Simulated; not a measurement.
# Magnetic state of GdN from several starts

Aim: find out whether GdN carries moments, and which collinear order costs least.

Method: PBEsol with U = 6 eV on Gd f; plane-wave spin-polarised DFT, collinear, default PAW files, self-consistent single point.

The database entry behind the starting cell differs from later determinations by our own check (about 0.3 % long), so it need not match the best structure at ambient conditions.

## (1) The structure

Symmetry: Fm-3m, No. 225, cubic system. The conventional cell has a = 4.999 Å, b = 4.999 Å, c = 4.999 Å, α = 90.00°, β = 90.00°, γ = 90.00°. Gd has 6 N at 2.50 Å nearest. N has 6 Gd at 2.50 Å nearest. Farther neighbours and most contacts between anions are not listed.

As a file:

```
Gd N
1.0
     0.00000    2.49950    2.49950
     2.49950    0.00000    2.49950
     2.49950    2.49950    0.00000
Gd N
1 1
Direct
  0.00000 0.00000 0.00000
  0.50000 0.50000 0.50000
```

## (2) Run 1 (ferro +)

The first start has every moment pointing the same way.

File input.yaml:

```yaml
crystal:
  lattice:
    - [0.0, 2.4995, 2.4995]
    - [2.4995, 0.0, 2.4995]
    - [2.4995, 2.4995, 0.0]
  atoms:
    - { symbol: Gd, position: [0.0, 0.0, 0.0], spin: 7.0 }
    - { symbol: "N", position: [0.5, 0.5, 0.5] }
magnetization:
  spin_polarized: true
kpoints:
  mp_grid: { grid: [10, 10, 10] }
hamiltonian:
  xc: pbesol
  hubbard: { sites: [{ species: Gd, l: f, u_eff: 6.0 }] }
scf:
  occupations: { method: fermi_dirac, width: 0.1 }
  lower_state_search: "off"
checkpoint:
  write: ground.run
  compress: false
  write_wavefunctions: false
  write_every: 100000
```

Run with:

```
> dft run input.yaml --threads 4 --pin off --max-ram 8192MiB --backend cpu --events-out ev --progress --plain --runs-dir out
```

Numbers of over 12 decimals in the logs are rounded to 6 here.

The log of the run:

```text
Gd: projections on atomic orbitals take those of the free atom [Kr 4d10] 4f7 5s2 5p6 5d1 6s2, of charge +0.00 (hamiltonian.pseudopotentials.projection_atoms); the dataset's partial waves leave at most 2.5e-4 of an orbital's norm unspanned inside its sphere
N: projections on atomic orbitals take those of the free atom [He] 2s2 2p3, of charge +0.00 (hamiltonian.pseudopotentials.projection_atoms); the dataset's partial waves leave at most 9.3e-9 of an orbital's norm unspanned inside its sphere
Engine: dft, aarch64-unknown-linux-gnu
Pseudopotentials: kind: paw
Pseudopotential: Gd, paw, valence charge 18, recommended cutoff 420 eV (normal), Gd.paw
Pseudopotential: N, paw, valence charge 5, recommended cutoff 420 eV (normal), N.paw
Functional definition: PBEsol
  exchange = pbesol_x
  correlation = pbesol_c
Crystal: 2 atoms, lattice volume = 31.231 Å³
Basis set: ecut = 420 eV, 609 PW (Γ)
Bands: 19, of which v1, the nominal top of the filled ones, is band 12 counted from 1 (11 counted from 0)
Symmetry: 48 space group operations
Space group: Fm-3m (ITA 225), of the structure as read, at distance tolerance 3.1e-5 Å
Magnetic group: BNS 225.116 (UNI 1618), of the structure as read, at distance tolerance 3.1e-5 Å
k-points: 47 of 1000
Non-local potential: Gd, projectors of the file, l = 0: 3, l = 1: 2, l = 2: 2, l = 3: 3
Non-local potential: N, projectors of the file, l = 0: 2, l = 1: 2, l = 2: 1
PAW form: soft (Blöchl's): semilocal exchange-correlation on the pseudo side does not see the compensation charge
PAW frozen core: Gd, regenerated for the run's functional, and the local potential with it (the file was generated under x = pbe(κ = 0.804, μ = 0.219515), c = pbe(β = 0.066725))
PAW frozen core: N, regenerated for the run's functional, and the local potential with it (the file was generated under x = pbe(κ = 0.804, μ = 0.219515), c = pbe(β = 0.066725))
PAW one-centre angular grid: Gd, 590 points (default); XC on 64 Gauss nodes
PAW one-centre angular grid: N, 110 points (default); XC on 64 Gauss nodes
Initial density: superposition of atomic densities (chi_scale 0.1, normalization cell, long waves kept (reshape's long-wave potential 0.00 eV rms))
Starting moments: Σ|m| = 7 μB on 1 of 2 sites
Initial wavefunctions: pseudopotential atomic-orbital guess
Functional: x = pbesol(κ = 0.804, μ = 0.123457), c = pbesol(β = 0.046)
SCF iter   1: F=—  HF=-9606.448326 eV  |F-HF|=—  |Δ(HF+E_count)|=         —  Δρ=3.01e-1 (↑2.49e-1 ↓3.01e-1)  dr2=8.77e-1  dr2_m=2.15e1  M=7.008 μB ∫|m|=7.442 μB  β_m=1.00  ethr=3.10e-3  ⟨swp⟩=5.2  Hψ=7352  notcnv=0
preconditioner: auto → none  [insulator: Δε(μ)=0.269 eV  Ē_g=13.998 eV  σ=0.100 eV  W_gap=0.59  n_scr=14 (ndim 8)  ℏωp=30.4 eV  f_vac=0.000  D(μ)=0.09/eV (n_scr^D=0)  ε∞_Penn≈5.7]
SCF iter   2: F=—  HF=-9603.097407 eV  |F-HF|=—  |Δ(HF+E_count)|=    3.35e0  Δρ=3.64e-2 (↑2.11e-2 ↓3.64e-2)  dr2=2.27e-1  dr2_m=1.23e-1  M=6.999 μB ∫|m|=7.377 μB  β_m=1.00  ethr=3.10e-3  ⟨swp⟩=2.4  Hψ=4244  notcnv=0  defer=135
preconditioner: auto → Kerker (q_TF=auto, 2.593 Å⁻¹)  [metal: Δε(μ)=0.123 eV  Ē_g=13.963 eV  σ=0.100 eV  W_gap=0.29  n_scr=14 (ndim 8)  ℏωp=30.4 eV  f_vac=0.000  D(μ)=0.10/eV (n_scr^D=0)]
spin=Collinear: Kerker preconditioning applied to the charge; magnetization (m = ρ↑ − ρ↓) channel mixes plain (no charge-response kernel on spin).
SCF iter   3: F=—  HF=-9606.094395 eV  |F-HF|=—  |Δ(HF+E_count)|=    3.00e0  Δρ=1.42e-2 (↑1.42e-2 ↓1.34e-2)  dr2=9.25e-2  dr2_m=1.77e-3  M=6.999 μB ∫|m|=7.317 μB  β_m=1.00  ethr=9.86e-4  ⟨swp⟩=3.0  Hψ=3670  notcnv=0  defer=135
SCF iter   4: F=—  HF=-9607.958606 eV  |F-HF|=—  |Δ(HF+E_count)|=    1.86e0  Δρ=5.06e-3 (↑5.06e-3 ↓3.53e-3)  dr2=1.40e-2  dr2_m=1.36e-3  M=6.999 μB ∫|m|=7.297 μB  β_m=0.30  ethr=4.02e-4  ⟨swp⟩=2.6  Hψ=3619  notcnv=0  defer=134
SCF iter   5: F=—  HF=-9608.833007 eV  |F-HF|=—  |Δ(HF+E_count)|=   8.74e-1  Δρ=2.88e-3 (↑2.67e-3 ↓2.88e-3)  dr2=2.55e-3  dr2_m=1.35e-3  M=6.999 μB ∫|m|=7.295 μB  β_m=1.00  ethr=6.10e-5  ⟨swp⟩=2.7  Hψ=3171  notcnv=0  defer=134
SCF iter   6: F=—  HF=-9609.237504 eV  |F-HF|=—  |Δ(HF+E_count)|=   4.04e-1  Δρ=1.13e-3 (↑1.05e-3 ↓1.13e-3)  dr2=5.52e-4  dr2_m=1.75e-4  M=6.999 μB ∫|m|=7.292 μB  β_m=1.00  ethr=1.11e-5  ⟨swp⟩=2.4  Hψ=3596  notcnv=0  defer=127
SCF iter   7: F=—  HF=-9609.429133 eV  |F-HF|=—  |Δ(HF+E_count)|=   1.92e-1  Δρ=9.79e-4 (↑9.79e-4 ↓5.07e-4)  dr2=6.35e-5  dr2_m=1.41e-4  M=6.999 μB ∫|m|=7.291 μB  β_m=0.30  ethr=2.40e-6  ⟨swp⟩=2.1  Hψ=3220  notcnv=0  defer=117
Mixer restart at iter 7: flushing history
spin-set hold released at iteration 7 (site moments contracting): the magnetisation degrees of freedom join the quasi-Newton model from the next iteration; the mixer history was flushed
SCF iter   8: F=—  HF=-9609.522379 eV  |F-HF|=—  |Δ(HF+E_count)|=   9.32e-2  Δρ=8.33e-4 (↑8.33e-4 ↓8.03e-4)  dr2=9.75e-6  dr2_m=1.82e-4  M=6.999 μB ∫|m|=7.290 μB  β_m=0.65  ethr=2.76e-7  ⟨swp⟩=3.4  Hψ=3943  notcnv=0  defer=115
SCF iter   9: F=—  HF=-9609.615910 eV  |F-HF|=—  |Δ(HF+E_count)|=   9.35e-2  Δρ=1.27e-3 (↑1.27e-3 ↓2.94e-4)  dr2=2.81e-4  dr2_m=1.65e-4  M=6.999 μB ∫|m|=7.286 μB  β_m=0.61  ethr=4.24e-8  ⟨swp⟩=3.6  Hψ=4751  notcnv=0  defer=115
SCF iter  10: F=—  HF=-9609.615729 eV  |F-HF|=—  |Δ(HF+E_count)|=   1.80e-4  Δρ=3.30e-4 (↑3.30e-4 ↓2.61e-4)  dr2=9.14e-6  dr2_m=2.24e-5  M=6.999 μB ∫|m|=7.287 μB  β_m=0.69  ethr=4.24e-8  ⟨swp⟩=3.0  Hψ=3803  notcnv=0  defer=106
SCF iter  11: F=—  HF=-9609.615745 eV  |F-HF|=—  |Δ(HF+E_count)|=   1.58e-5  Δρ=1.60e-4 (↑1.60e-4 ↓6.91e-5)  dr2=5.49e-6  dr2_m=3.14e-6  M=6.999 μB ∫|m|=7.287 μB  β_m=0.83  ethr=3.97e-8  ⟨swp⟩=2.0  Hψ=2784  notcnv=0  defer=106
SCF iter  12: F=—  HF=-9609.615746 eV  |F-HF|=—  |Δ(HF+E_count)|=   6.94e-7  Δρ=5.71e-5 (↑5.71e-5 ↓4.21e-5)  dr2=2.44e-6  dr2_m=1.13e-7  M=6.999 μB ∫|m|=7.287 μB  β_m=0.67  ethr=2.39e-8  ⟨swp⟩=2.1  Hψ=2389  notcnv=0  defer=107
iter 13 met the thresholds in force, and the SCF goes on: an eigenvalue changes by 1.54 meV, over its tolerance of 0.50 meV (output.eigenvalues, Limitations)
SCF iter  13: F=-9609.615745 eV  HF=-9609.615745 eV  |F-HF|=1.88e-8  |Δ(HF+E_count)|=   6.38e-7  Δρ=7.03e-6 (↑6.64e-6 ↓7.03e-6)  dr2=6.23e-8  dr2_m=1.39e-9  M=6.999 μB ∫|m|=7.287 μB  β_m=0.84  ethr=4.35e-10  ⟨swp⟩=1.7  Hψ=4805  notcnv=0
SCF iter  14: F=-9609.615745 eV  HF=-9609.615745 eV  |F-HF|=1.76e-10  |Δ(HF+E_count)|=   2.00e-8  Δρ=2.61e-6 (↑1.43e-6 ↓2.61e-6)  dr2=2.76e-9  dr2_m=3.27e-10  M=6.999 μB ∫|m|=7.287 μB  ethr=2.71e-10  ⟨swp⟩=1.1  Hψ=4850  notcnv=0
SCF 1 converged in 14 iterations: F = -9609.615745 eV  dr2 = 2.76e-9
  greatest PAW one-centre occupation: 0.999 electrons in one spin orbital (limit 2), on the Gd atom at site 0 (counted from 0), in its partial waves of l = 0
SCF converged after 14 iterations
an eigenvalue changed by more than its tolerance at an iteration that met the thresholds in force, so the SCF went on 1 time: the last check found none over its tolerance
Magnetization: 6.9988 μB (14.9994 up, 8.0006 down)
Absolute magnetization: 7.2871 μB (∫|ρ↑−ρ↓|, with the PAW one-centre terms)
Spin contamination: 0.0298 ħ² per cell (⟨S²⟩ above its minimum at these occupations)
Per-site moments (μB) at R_I (Å): [(6.933653, 1.03104375), (-0.142542, 1.03104375)]
Free energy (F): -9609.615745 eV
Harris-Foulkes:  -9609.615745 eV  (|F-HF|=1.76e-10)
Internal energy: -9609.612517 eV  (E = F + TS)
E sigma→0 (E₀):  -9609.614131 eV
Entropy (-TS):   -0.003228 eV (-1.614 meV/atom)
Fermi energy:    14.200871 eV
--- Per-component energies (eV) ---
  E_band       = 41.112854
  E_kinetic    = 535.102442
  E_local      = -1909.177610  (includes V_loc(G=0)·N_el)
  E_nonlocal   = 332.714800
  E_hartree    = 778.089713
  E_xc         = -293.442718
  E_vxc        = -331.334518  (∫ρ·V_xc dr)
  E_hubbard    = 0.136634  (on-site DFT+U / exact-exchange correction)
  E_vhub       = -20.811762  (the Hubbard potential's part of the band-sum identity)
  E_paw        = -6466.644355  (= ΣΔE_a)
  E_vpaw       = -121.560475  (= ΣTr[D̂ρ^β])
  E_aug_tail   = 0.000089  (compensation charges beyond the density's cutoff)
  E_ewald      = -2587.080782
  E_core_change = 0.689270  (= ΣΔE_core)
  E_smearing   = -0.003228  (= −TS)
  E_closure    = 0.000000  (closes the sum)
  Σ components = -9609.615745   (vs F -9609.615745, Δ=0.00e0)
Occupation matrices written to <dir>
```

Wall time 3.3 s (4 threads of Arm Neoverse N1, shared host); peak memory 0.33 GiB.

Reading the cycles: dr2 is the Hartree energy of the density residual (eV), the measure of convergence; HF is the Harris–Foulkes estimate of the energy, which meets the free energy F at convergence.

Site moment by atom:

```tsv
atom	site moment (μB)
Gd1	6.93
N2	-0.14
```

The run ends ferromagnetic, with moments up to 6.93 μB.

## (3) Order 2, typed as antiferro q=(0,1/2,1/2) +−

Wavevectors q are in fractions of the reciprocal vectors of the first cell as typed.

Now an order with opposed moments, at the same cutoff and smearing.

The cell is doubled to 4 atoms to hold this order.

input.yaml, the sections that differ from step 2:

```yaml
crystal:
  lattice:
    - [0.0, 2.4995, 2.4995]
    - [4.999, 0.0, 4.999]
    - [4.999, 2.4995, 2.4995]
  atoms:
    - { symbol: Gd, position: [0.0, 0.0, 0.0], spin: 7.0 }
    - { symbol: Gd, position: [0.0, 0.5, 0.0], spin: -7.0 }
    - { symbol: "N", position: [0.5, 0.0, 0.5] }
    - { symbol: "N", position: [0.5, 0.5, 0.5] }
kpoints:
  mp_grid: { grid: [10, 5, 10] }
# magnetization, hamiltonian, scf, checkpoint: as in step 2
```

The log of the run:

```text
basis.fft_grid_basis auto: the FFT boxes are laid along the combinations [[1, 0, 0], [0, 1, -1], [-1, 0, 1]] of the cell's own vectors, 3.535, 3.535 and 4.999 Å long. The dense box has 24×24×36 points. Along the cell's own vectors, as sized, it would have 24×48×45, 2.50 times as many. basis.fft_grid_basis: typed keeps the cell's own vectors: state it where this run's energies or levels are differenced outside the engine with another run's, or held beside a run that keeps those vectors.
[...]
Crystal: 4 atoms, lattice volume = 62.463 Å³
Basis set: ecut = 420 eV, 1229 PW (Γ), FFT grids on a1, a2−a3, −a1+a3
Bands: 36, of which v1, the nominal top of the filled ones, is band 23 counted from 1 (22 counted from 0)
Symmetry: 16 space group operations
[...]
k-points: 63 of 500
[...]
Starting moments: Σ|m| = 14 μB on 2 of 4 sites
Starting magnetic order: antiferromagnet; a translation exchanges its spin sublattices: spin-degenerate at every k-point
[...]
SCF iter   1: F=—  HF=-19213.300634 eV  |F-HF|=—  |Δ(HF+E_count)|=         —  Δρ=2.76e-1 (↑2.76e-1 ↓2.76e-1)  dr2=1.67e0  dr2_m=4.31e1  M=0.000 μB ∫|m|=14.465 μB  β_m=1.00  ethr=3.10e-3  ⟨swp⟩=5.4  Hψ=8651  notcnv=0  defer=30
[...]
SCF iter  15: F=-19219.210002 eV  HF=-19219.210002 eV  |F-HF|=4.69e-9  |Δ(HF+E_count)|=   1.33e-7  Δρ=4.16e-6 (↑4.16e-6 ↓4.16e-6)  dr2=3.33e-8  dr2_m=1.77e-9  M=0.000 μB ∫|m|=14.248 μB  ethr=2.17e-10  ⟨swp⟩=2.2  Hψ=6119  notcnv=0
SCF 1 converged in 15 iterations: F = -19219.210002 eV  dr2 = 3.33e-8
[...]
SCF converged after 15 iterations
Magnetization: 0.0000 μB (23.0000 up, 23.0000 down)
Absolute magnetization: 14.2485 μB (∫|ρ↑−ρ↓|, with the PAW one-centre terms)
[...]
Per-site moments (μB) at R_I (Å): [(6.918412, 1.03104375), (-6.918412, 1.03104375), (0.051178, 1.03104375), (-0.051178, 1.03104375)]
Free energy (F): -19219.210002 eV
[...]
Internal energy: -19219.201953 eV  (E = F + TS)
E sigma→0 (E₀):  -19219.205978 eV
Entropy (-TS):   -0.008049 eV (-2.012 meV/atom)
Fermi energy:    14.111893 eV
[...]
Occupation matrices written to <dir>
```

It took 7.3 s on 4 threads; peak memory 0.54 GiB.

Site moment by atom:

```tsv
atom	site moment (μB)
Gd1	6.92
Gd2	-6.92
N3	0.05
N4	-0.05
```

The run ends antiferromagnetic, with moments up to 6.92 μB, 5.37 meV an atom above the first run in free energy.

## (4) Run 3 (antiferro q=(0,0,1/2) +−)

A self-consistent run from these starting moments shows which magnetic state they lead to.

This order needs a doubled cell of 4 atoms.

This run holds the same structure in another cell (b 7.070 → 3.535 Å, c 6.122 → 7.070 Å, α 30.0 → 60.0°, β 54.7 → 60.0°).

input.yaml, the sections that differ from step 3:

```yaml
crystal:
  lattice:
    - [0.0, 2.4995, 2.4995]
    - [2.4995, 0.0, 2.4995]
    - [4.999, 4.999, 0.0]
  atoms:
    - { symbol: Gd, position: [0.0, 0.0, 0.0], spin: 7.0 }
    - { symbol: Gd, position: [0.0, 0.0, 0.5], spin: -7.0 }
    - { symbol: "N", position: [0.5, 0.5, 0.25] }
    - { symbol: "N", position: [0.5, 0.5, 0.75] }
kpoints:
  mp_grid: { grid: [10, 10, 5] }
# magnetization, hamiltonian, scf, checkpoint: as in step 3
```

The log of the run:

```text
[...]
Crystal: 4 atoms, lattice volume = 62.463 Å³
Basis set: ecut = 420 eV, 1219 PW (Γ)
Bands: 36, of which v1, the nominal top of the filled ones, is band 23 counted from 1 (22 counted from 0)
Symmetry: 12 space group operations
[...]
k-points: 58 of 500
[...]
Starting moments: Σ|m| = 14 μB on 2 of 4 sites
[...]
Per-site moments (μB) at R_I (Å): [(6.923667, 1.03104375), (-6.923667, 1.03104375), (-1.6644092044619116e-17, 1.03104375), (-1.7433144444169473e-17, 1.03104375)]
Free energy (F): -19219.211481 eV
[...]
Internal energy: -19219.203510 eV  (E = F + TS)
E sigma→0 (E₀):  -19219.207495 eV
Entropy (-TS):   -0.007971 eV (-1.993 meV/atom)
Fermi energy:    14.096058 eV
[...]
Occupation matrices written to <dir>
[key lines of the parts left out:]
SCF converged after 18 iterations
Magnetization: 0.0000 μB (23.0000 up, 23.0000 down)
```

It took 7.5 s on 4 threads; peak memory 0.53 GiB.

Site moment by atom:

```tsv
atom	site moment (μB)
Gd1	6.92
Gd2	-6.92
N3	0.00
N4	0.00
```

The run ends antiferromagnetic, with moments up to 6.92 μB, 5.00 meV an atom above the first run in free energy.

## (5) The states side by side

Lowest of the starts tried; no proof of the ground state. Ranking, by row:

```tsv
typed order	final state	order kept	energy over the lowest (meV an atom)	energy (meV a magnetic atom)	largest moment (μB)	net moment (μB a cell)	atoms
ferro +	ferromagnetic	yes	0	0	6.934	6.999	2
antiferro q=(0,0,1/2) +-	antiferromagnetic	yes	5.002	10.01	6.924	0	4
antiferro q=(0,1/2,1/2) +-	antiferromagnetic	yes	5.372	10.74	6.918	0	4
```

## (6) Do the couplings give these energies?

Couplings from a run on the lowest state (constrained moments), for some of the shells:

```tsv
pair	distance (Å)	mean J (meV)	range within the shell (meV)
Gd–Gd	3.53	0.607	0
Gd–Gd	5.00	0.117	0
Gd–Gd	6.12	0.0091	0
Gd–Gd	7.07	0.0334	0
Gd–Gd	7.90	0.0197	0
Gd–Gd	8.66	0.00209	0
Gd–Gd	9.35	0.00219	0
Gd–Gd	10.00	0.00633	0
```

With E = −Σ J e·e over ordered pairs, summed pair by pair out to 11.18 Å, the orders cost (meV a magnetic atom):

```tsv
typed order	self-consistent	from the couplings
ferro +	0.0	0.0
antiferro q=(0,0,1/2) +-	10.0	9.9
antiferro q=(0,1/2,1/2) +-	10.7	10.9
```

## (7) What came out

* lowest state found: ferromagnetic (typed ferro +)
* largest site moment in that state: 6.93 μB
* net moment a cell in that state: 7 μB
* next state: antiferromagnetic, 10.0 meV a magnetic atom higher

In words: Of the runs that finished, the ferromagnetic state from the start «ferro +» lies lowest, with moments up to 6.93 μB, 10 meV a magnetic atom below the next, an antiferromagnetic state. The moments on Gd change by no more than 1 % between the orders, so they keep their size. The couplings rank the orders as the self-consistent runs do; the largest miss is 0.204 meV, on an order at 10.7 meV.

**Limits.** Only free energies at a smearing of 0.1 eV are compared; with states at the Fermi level the differences shift at zero width. Only the starts of this study were tried, which is no proof of the ground state: further patterns and wavevectors are not in the ranking. The cell is a database entry; whether it is the phase that this substance takes at low temperature was not checked, so the results belong to this structure alone. The program's own search for lower states was off in the run that this rests on. The 4f shell is half filled, so it carries no orbital moment to first order.

[Logs and program files are shortened in this print: banners, set-up blocks, solver, clock and traceback lines can be left out without a mark of their own.]

[Logs are printed without paths, hosts, clocks, repeated set-up lines and the standing remarks that a program may print on its own settings, such as how far it seeks lower states.]

[Hosts, paths, dates, database ids (printed as entryN), source tags and the programs' standing remarks are cut or masked in the printed files.]

[Where a cell is said to come from a database of computed structures, the database is the Materials Project.]
